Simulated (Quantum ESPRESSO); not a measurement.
**PbSe (Clausthalite): functionals and potentials for phonons**

How much do the vibrations of PbSe (Clausthalite) move from one level of theory to another?

Program: Quantum ESPRESSO 7.5. Level of theory: DFT LDA, scalar-relativistic, plane waves, PseudoDojo norm-conserving pseudopotentials. Results are calculated unless marked as measured.

### Step 1. The structure

It takes space group Fm-3m (No. 225, cubic). Conventional cell: a = 6.121 Å, b = 6.121 Å, c = 6.121 Å, α = 90.00°, β = 90.00°, γ = 90.00°. Nearest to Pb lie 6 Se at 3.06 Å. Nearest to Se lie 6 Pb at 3.06 Å. Farther neighbours and most contacts between anions are not listed.

Coordinates:

```cif
data_structure
_symmetry_space_group_name_H-M 'P 1'
_symmetry_Int_Tables_number 1
_cell_length_a 4.3284
_cell_length_b 4.3284
_cell_length_c 4.3284
_cell_angle_alpha 60.000
_cell_angle_beta 60.000
_cell_angle_gamma 60.000
_cell_volume 57.34
loop_
_atom_site_label
_atom_site_type_symbol
_atom_site_fract_x
_atom_site_fract_y
_atom_site_fract_z
_atom_site_occupancy
Pb1 Pb 0.00000 0.00000 0.00000 1
Se2 Se 0.50000 0.50000 0.50000 1
```

### Step 2. A first look

A cheap run with smearing and empty bands tells whether the crystal has a gap, which decides between fixed occupations and smearing later on.

Contents of probe.in:

```
&CONTROL
  calculation = 'scf'
  prefix      = 'x'
  outdir      = './tmp'
  pseudo_dir  = './pseudo'
  tprnfor     = .true.
  tstress     = .true.
  verbosity   = 'high'
/
&SYSTEM
  ibrav       = 0
  nat         = 2
  ntyp        = 2
  ecutwfc     = 86.0
  occupations = 'smearing'
  smearing    = 'gaussian'
  degauss     = 0.01
/
&ELECTRONS
  conv_thr         = 1.0d-07
  mixing_beta      = 0.7
  electron_maxstep = 100
/
ATOMIC_SPECIES
 Pb    207.2000  Pb.upf
 Se     78.9710  Se.upf
CELL_PARAMETERS angstrom
    -3.060650000    0.000000000    3.060650000
     0.000000000    3.060650000    3.060650000
    -3.060650000    3.060650000    0.000000000
ATOMIC_POSITIONS crystal
 Pb     0.000000000   0.000000000   0.000000000
 Se     0.500000000   0.500000000   0.500000000
K_POINTS automatic
 6 6 6 0 0 0
```

Command:

```
$ OMP_NUM_THREADS=1 mpirun -n 4 pw.x -nk 4 -in probe.in > probe.out
```

What it wrote:

```text
[banners, grids, parts of the stress and lines that vanish by symmetry left out]
Program PWSCF v.7.5
     Message from routine setup:
     using ibrav=0 with symmetry is DISCOURAGED, use correct ibrav instead
[...]
kinetic-energy cutoff     =      86.0000  Ry
     charge density cutoff     =     344.0000  Ry
     scf convergence threshold =      1.0E-07
[...]
Exchange-correlation= SLA  PW   NOGX NOGC
                           (   1   4   0   0   0   0   0)
[...]
48 Sym. Ops., with inversion, found
[...]
(     0          1          0      )
                  (     0          0          1      )
[...]
(  0.0000000  1.0000000  0.0000000 )
                  ( -0.0000000 -0.0000000  1.0000000 )
[...]
(     1          0         -1      )
                  (     0          0         -1      )
[...]
( -0.0000000 -1.0000000 -0.0000000 )
[...]
(     0          1         -1      )
                  (     0          1          0      )
[...]
( -1.0000000  0.0000000  0.0000000 )
                  (  0.0000000  1.0000000 -0.0000000 )
[...]
number of k points=    16  Gaussian smearing, width (Ry)=  0.0100
[...]
End of self-consistent calculation
[...]
the Fermi energy is     9.2164 ev
!    total energy              =    -382.96207425 Ry
[...]
convergence has been achieved in   7 iterations
[...]
atom    1 type  1   force =     0.00000000    0.00000000   -0.00000000
     atom    2 type  2   force =     0.00000000    0.00000000    0.00000000
[...]
Total force =     0.000000     Total SCF correction =     0.000000
[...]
total   stress  (Ry/bohr**3)                   (kbar)     P=      -22.59
[...]
XML data file, charge density, pseudopotentials, collected wavefunctions

   JOB DONE.
```

The job ended after 5.8 s (4 MPI ranks of Arm Neoverse V2, shared host).

Numbers from this step:

```
volume per atom   : 28.67 Å³
pressure          : -2.259 GPa
gap on the k-mesh : 0.1944 eV
```

A gap of 0.19 eV on this mesh is too small to trust, so smearing is kept; the start stands at -2.3 GPa.

### Step 3. Relaxation

The relaxation runs at a cutoff a fifth above that of the response, since stress converges more slowly with the basis than frequencies do. Forces and stress are brought to rest with tight thresholds.

Contents of relax.in:

```
&CONTROL
  calculation   = 'vc-relax'
  prefix        = 'x'
  outdir        = './tmp'
  pseudo_dir    = './pseudo'
  tprnfor       = .true.
  tstress       = .true.
  forc_conv_thr = 2.0d-05
  etot_conv_thr = 1.0d-07
  nstep         = 40
/
&SYSTEM
  ibrav       = 0
  nat         = 2
  ntyp        = 2
  ecutwfc     = 103
  occupations = 'smearing'
  smearing    = 'gaussian'
  degauss     = 0.002
/
&ELECTRONS
  conv_thr         = 1.0d-11
  mixing_beta      = 0.7
  electron_maxstep = 100
/
&IONS
/
&CELL
  press_conv_thr = 0.2
/
ATOMIC_SPECIES
 Pb    207.2000  Pb.upf
 Se     78.9710  Se.upf
CELL_PARAMETERS angstrom
    -3.060650000    0.000000000    3.060650000
     0.000000000    3.060650000    3.060650000
    -3.060650000    3.060650000    0.000000000
ATOMIC_POSITIONS crystal
 Pb     0.000000000   0.000000000   0.000000000
 Se     0.500000000   0.500000000   0.500000000
K_POINTS automatic
 10 10 10 0 0 0
```

Command:

```
$ OMP_NUM_THREADS=1 mpirun -n 4 pw.x -nk 4 -in relax.in > relax.out
```

What it wrote:

```text
[banners, grids, parts of the stress and lines that vanish by symmetry left out]
[banner, memory and clock lines left out]
Program PWSCF v.7.5

[...]
kinetic-energy cutoff     =     103.0000  Ry
     charge density cutoff     =     412.0000  Ry
     scf convergence threshold =      1.0E-11
[...]
energy convergence thresh.=      1.0E-07
     force convergence thresh. =      2.0E-05
     press convergence thresh. =      2.0E-01
     Exchange-correlation= SLA  PW   NOGX NOGC
                           (   1   4   0   0   0   0   0)
[...]
48 Sym. Ops., with inversion, found
[...]
number of k points=    47  Gaussian smearing, width (Ry)=  0.0020
[...]
End of self-consistent calculation
[...]
the Fermi energy is     9.2196 ev
!    total energy              =    -382.96173908 Ry
[...]
convergence has been achieved in  12 iterations
[...]
atom    1 type  1   force =     0.00000000    0.00000000    0.00000000
     atom    2 type  2   force =    -0.00000000   -0.00000000   -0.00000000
     Total force =     0.000000     Total SCF correction =     0.000000
[...]
total   stress  (Ry/bohr**3)                   (kbar)     P=      -21.14
[...]
number of bfgs steps    =   0
[...]
CELL_PARAMETERS (angstrom)
[...]
ATOMIC_POSITIONS (crystal)
Pb              -0.0000000000        0.0000000000       -0.0000000000
Se               0.5000000000        0.5000000000        0.5000000000
[...]
New effective cutoffs (rho, wfc):  414.85  103.73
[...]
End of self-consistent calculation
[...]
the Fermi energy is     9.3930 ev
!    total energy              =    -382.96226077 Ry
[...]
convergence has been achieved in   7 iterations
[...]
atom    1 type  1   force =     0.00000000    0.00000000    0.00000000
     atom    2 type  2   force =     0.00000000    0.00000000    0.00000000
     Total force =     0.000000     Total SCF correction =     0.000000
[...]
total   stress  (Ry/bohr**3)                   (kbar)     P=      -15.73
[...]
number of bfgs steps    =   1
[...]
CELL_PARAMETERS (angstrom)
[...]
ATOMIC_POSITIONS (crystal)
Pb              -0.0000000000        0.0000000000       -0.0000000000
Se               0.5000000000        0.5000000000        0.5000000000
[...]
New effective cutoffs (rho, wfc):  419.37  104.86
[...]
End of self-consistent calculation
[...]
the Fermi energy is     9.6585 ev
!    total energy              =    -382.96274179 Ry
[...]
convergence has been achieved in   8 iterations
[...]
atom    1 type  1   force =     0.00000000    0.00000000    0.00000000
     atom    2 type  2   force =     0.00000000    0.00000000    0.00000000
     Total force =     0.000000     Total SCF correction =     0.000000
[...]
total   stress  (Ry/bohr**3)                   (kbar)     P=       -7.05
[...]
number of bfgs steps    =   2
[...]
CELL_PARAMETERS (angstrom)
[...]
ATOMIC_POSITIONS (crystal)
[...]
New effective cutoffs (rho, wfc):  423.03  105.78
[...]
End of self-consistent calculation
[...]
the Fermi energy is     9.8744 ev
!    total energy              =    -382.96285433 Ry
[...]
convergence has been achieved in   8 iterations
[...]
atom    1 type  1   force =     0.00000000    0.00000000    0.00000000
     atom    2 type  2   force =    -0.00000000   -0.00000000   -0.00000000
     Total force =     0.000000     Total SCF correction =     0.000000
[...]
total   stress  (Ry/bohr**3)                   (kbar)     P=        0.32
[...]
number of bfgs steps    =   3
[...]
CELL_PARAMETERS (angstrom)
[...]
ATOMIC_POSITIONS (crystal)
[...]
New effective cutoffs (rho, wfc):  422.87  105.74
[...]
End of self-consistent calculation
[...]
the Fermi energy is     9.8650 ev
!    total energy              =    -382.96285455 Ry
[...]
convergence has been achieved in   6 iterations
[...]
atom    1 type  1   force =    -0.00000000   -0.00000000    0.00000000
     atom    2 type  2   force =    -0.00000000   -0.00000000    0.00000000
     Total force =     0.000000     Total SCF correction =     0.000000
[...]
total   stress  (Ry/bohr**3)                   (kbar)     P=       -0.00
[...]
number of bfgs steps    =   4
[...]
small trust_radius: resetting bfgs history
[...]
CELL_PARAMETERS (angstrom)
[...]
ATOMIC_POSITIONS (crystal)
[...]
New effective cutoffs (rho, wfc):  422.87  105.74
[...]
End of self-consistent calculation
[...]
the Fermi energy is     9.8651 ev
!    total energy              =    -382.96285455 Ry
[...]
convergence has been achieved in   2 iterations
[...]
atom    1 type  1   force =     0.00000000   -0.00000000   -0.00000000
     atom    2 type  2   force =     0.00000000    0.00000000    0.00000000
     Total force =     0.000000     Total SCF correction =     0.000000
[...]
total   stress  (Ry/bohr**3)                   (kbar)     P=       -0.00
[...]
bfgs converged in   6 scf cycles and   5 bfgs steps
[...]
End of BFGS Geometry Optimization
     Final enthalpy           =    -382.9628545499 Ry
     File ./tmp/x.bfgs deleted, as requested
[...]
CELL_PARAMETERS (angstrom)
[...]
ATOMIC_POSITIONS (crystal)
Pb              -0.0000000000        0.0000000000       -0.0000000000
Se               0.5000000000        0.5000000000        0.5000000000
[...]
Final scf calculation at the relaxed structure.
[...]
kinetic-energy cutoff     =     103.0000  Ry
     charge density cutoff     =     412.0000  Ry
     scf convergence threshold =      1.0E-13
[...]
press convergence thresh. =      2.0E-01
     Exchange-correlation= SLA  PW   NOGX NOGC
                           (   1   4   0   0   0   0   0)
[...]
48 Sym. Ops., with inversion, found
[...]
number of k points=    47  Gaussian smearing, width (Ry)=  0.0020
[...]
c_bands:  1 eigenvalues not converged
[...]
End of self-consistent calculation
[...]
the Fermi energy is     9.8651 ev
!    total energy              =    -382.96284947 Ry
[...]
convergence has been achieved in  12 iterations
[...]
atom    1 type  1   force =    -0.00000000   -0.00000000   -0.00000000
     atom    2 type  2   force =     0.00000000    0.00000000    0.00000000
     Total force =     0.000000     Total SCF correction =     0.000000
[...]
total   stress  (Ry/bohr**3)                   (kbar)     P=        0.00
[...]
XML data file, charge density, pseudopotentials, collected wavefunctions
```

Wall time 2.6 min (4 MPI ranks); 10 min of CPU time.

Step by step:

| step | energy less that of the first step (eV) | largest force (eV/Å) | pressure (GPa) | volume (Å³) |
| --- | --- | --- | --- | --- |
| 1 | 0.0000 | 0.0000 | -2.11 | 57.34 |
| 2 | -0.0071 | 0.0000 | -1.57 | 56.73 |
| 3 | -0.0136 | 0.0000 | -0.70 | 55.81 |
| 4 | -0.0152 | 0.0000 | 0.03 | 55.09 |
| 5 | -0.0152 | 0.0000 | 0.00 | 55.12 |
| 6 | -0.0152 | 0.0000 | 0.00 | 55.12 |
| 7 | -0.0151 | 0.0000 | 0.00 | 55.12 |

| conventional cell, symmetrised | before | after | change |
| --- | --- | --- | --- |
| a (Å) | 6.121 | 6.041 | -1.3 % |
| b (Å) | 6.121 | 6.041 | -1.3 % |
| c (Å) | 6.121 | 6.041 | -1.3 % |
| volume (Å³/atom) | 28.67 | 27.56 | -3.9 % |

The relaxed structure:

```
CELL_PARAMETERS angstrom
-3.02058 0.00000 3.02058
0.00000 3.02058 3.02058
-3.02058 3.02058 0.00000
ATOMIC_POSITIONS crystal
Pb 0.00000 0.00000 0.00000
Se 0.50000 0.50000 0.50000
```

The last row of the table of steps is pw.x's closing run on a basis chosen anew for the final cell, so its energy can jump.

This step gave:

```yaml
volume_per_atom: 27.56 Å³
pressure: 0 GPa
gap_on_the_k_mesh: 0.05780 eV
```

The volume changes by -3.9 % from the cell with which this run began.

### Step 4. Self-consistent run for the response

Perturbation theory inherits every error of the wavefunctions, so the threshold is set near the limit of the arithmetic. Smearing stays on, as the first look found no gap above 0.3 eV.

Contents of scf.in:

```
&CONTROL
  calculation = 'scf'
  prefix      = 'x'
  outdir      = './tmp'
  pseudo_dir  = './pseudo'
  tprnfor     = .true.
  tstress     = .true.
/
&SYSTEM
  ibrav       = 0
  nat         = 2
  ntyp        = 2
  ecutwfc     = 86.0
  occupations = 'smearing'
  smearing    = 'gaussian'
  degauss     = 0.002
/
&ELECTRONS
  conv_thr         = 1.0d-12
  mixing_beta      = 0.7
  electron_maxstep = 100
/
ATOMIC_SPECIES
 Pb    207.2000  Pb.upf
 Se     78.9710  Se.upf
CELL_PARAMETERS angstrom
    -3.020580898    0.000000000    3.020580898
     0.000000000    3.020580898    3.020580898
    -3.020580898    3.020580898    0.000000000
ATOMIC_POSITIONS crystal
 Pb     0.000000000   0.000000000   0.000000000
 Se     0.500000000   0.500000000   0.500000000
K_POINTS automatic
 12 12 12 0 0 0
```

Command:

```
$ OMP_NUM_THREADS=1 mpirun -n 4 pw.x -nk 4 -in scf.in > scf.out
```

What it wrote:

```text
[banners, grids, parts of the stress and lines that vanish by symmetry left out]
[banner, memory and clock lines left out]
Program PWSCF v.7.5

[...]
kinetic-energy cutoff     =      86.0000  Ry
     charge density cutoff     =     344.0000  Ry
     scf convergence threshold =      1.0E-12
[...]
Exchange-correlation= SLA  PW   NOGX NOGC
                           (   1   4   0   0   0   0   0)
[...]
48 Sym. Ops., with inversion, found
[...]
number of k points=    72  Gaussian smearing, width (Ry)=  0.0020
[...]
End of self-consistent calculation
[...]
the Fermi energy is     9.8653 ev
!    total energy              =    -382.96279847 Ry
[...]
convergence has been achieved in  12 iterations
[...]
atom    1 type  1   force =    -0.00000000   -0.00000000   -0.00000000
     atom    2 type  2   force =    -0.00000000    0.00000000   -0.00000000
     Total force =     0.000000     Total SCF correction =     0.000000
[...]
total   stress  (Ry/bohr**3)                   (kbar)     P=        0.02
[...]
XML data file, charge density, pseudopotentials, collected wavefunctions
```

It took 28 s on 4 MPI ranks; 1.9 min of CPU time.

This step gave:

* pressure: 0.002 GPa
* gap on the k-mesh: 0.05770 eV

The cell stands at 0.002 GPa, close enough for phonons.

(Continued in part 2 of 6.)

[Host names and launcher messages were left out of these logs when they were recorded.]

[Logs are printed without paths, hosts, clocks, repeated set-up lines and the standing remarks that a program may print on its own settings, such as how far it seeks lower states.]

[Hosts, paths, dates, database ids (printed as entryN), source tags and the programs' standing remarks are cut or masked in the printed files.]
